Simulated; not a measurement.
Computed results, one entry a study. Some values are withheld and marked by numbers in brackets.

### CdF2 (Fm-3m): phonons and vibrational spectra

It takes space group Fm-3m (No. 225, cubic). Conventional cell: a = 5.297 Å, b = 5.297 Å, c = 5.297 Å, α = 90.00°, β = 90.00°, γ = 90.00°. Cd has 8 F at 2.29 Å nearest. Nearest to F lie 4 Cd at 2.29 Å. Farther neighbours and most contacts between anions are not listed.

```xyz
3
Lattice="0.0000 2.6487 2.6487 2.6487 0.0000 2.6487 2.6487 2.6487 0.0000" Properties=species:S:1:pos:R:3 pbc="T T T"
Cd    0.0000    0.0000    0.0000
F     1.3244    1.3244    1.3244
F     3.9731    3.9731    3.9731
```

```
method                                                  : DFT LDA, scalar-relativistic, plane waves, PAW
program                                                 : unnamed code
settings of one run                                     : cutoff 420 eV, 8×8×8 k-mesh, 4×4×4 q-mesh, fixed occupations
cost                                                    : 4 runs, 4.4 min in all on 4 threads of Arm Neoverse V1, shared host (the runs of this entry)
notes                                                   : The program’s warnings: phonon interpolation lacks quadrupole term. The program warns that the interpolation holds no quadrupole term, so branches close to Γ can be off in this crystal. These are harmonic frequencies at zero temperature: anharmonic shifts, linewidths and thermal expansion are left out.
space group after relaxation (within 0.01 Å)            : Fm-3m
volume per atom                                         : 12.4 Å³
gap on the k-mesh                                       : 2.99 eV
highest optical mode at the zone centre (no LO-TO term) : 319 cm⁻¹
top of the zone-centre spectrum with the field          : [1]
lowest optical zone-centre mode                         : 237 cm⁻¹
mean high-frequency dielectric constant                 : 2.93
mean static dielectric constant                         : 7.95
largest Born charge (third of the trace)                : 2.46 e
lowest mode on the q mesh (acoustic modes at Γ apart)   : 61.4 cm⁻¹
highest frequency on the path or at a solved wavevector : 414 cm⁻¹
zero-point energy per atom                              : 43.0 meV
heat capacity at 300 K                                  : 22.2 J/(mol atoms K)
vibrational entropy at 300 K                            : 27.0 J/(mol atoms K)
Debye temperature (second moment)                       : 472 K
imaginary modes on the 4×4×4 q mesh                     : none
```

Fill in the bracketed values.

[1] top of the zone-centre spectrum with the field (CdF2 (Fm-3m)): 390 cm⁻¹. With the macroscopic field of the longitudinal modes the top of the zone-centre spectrum lies at 390 cm⁻¹, against 319 cm⁻¹ without it.

[Logs are printed without paths, hosts, clocks, repeated set-up lines and the standing remarks that a program may print on its own settings, such as how far it seeks lower states.]

[Hosts, paths, dates, database ids (printed as entryN), source tags and the programs' standing remarks are cut or masked in the printed files.]
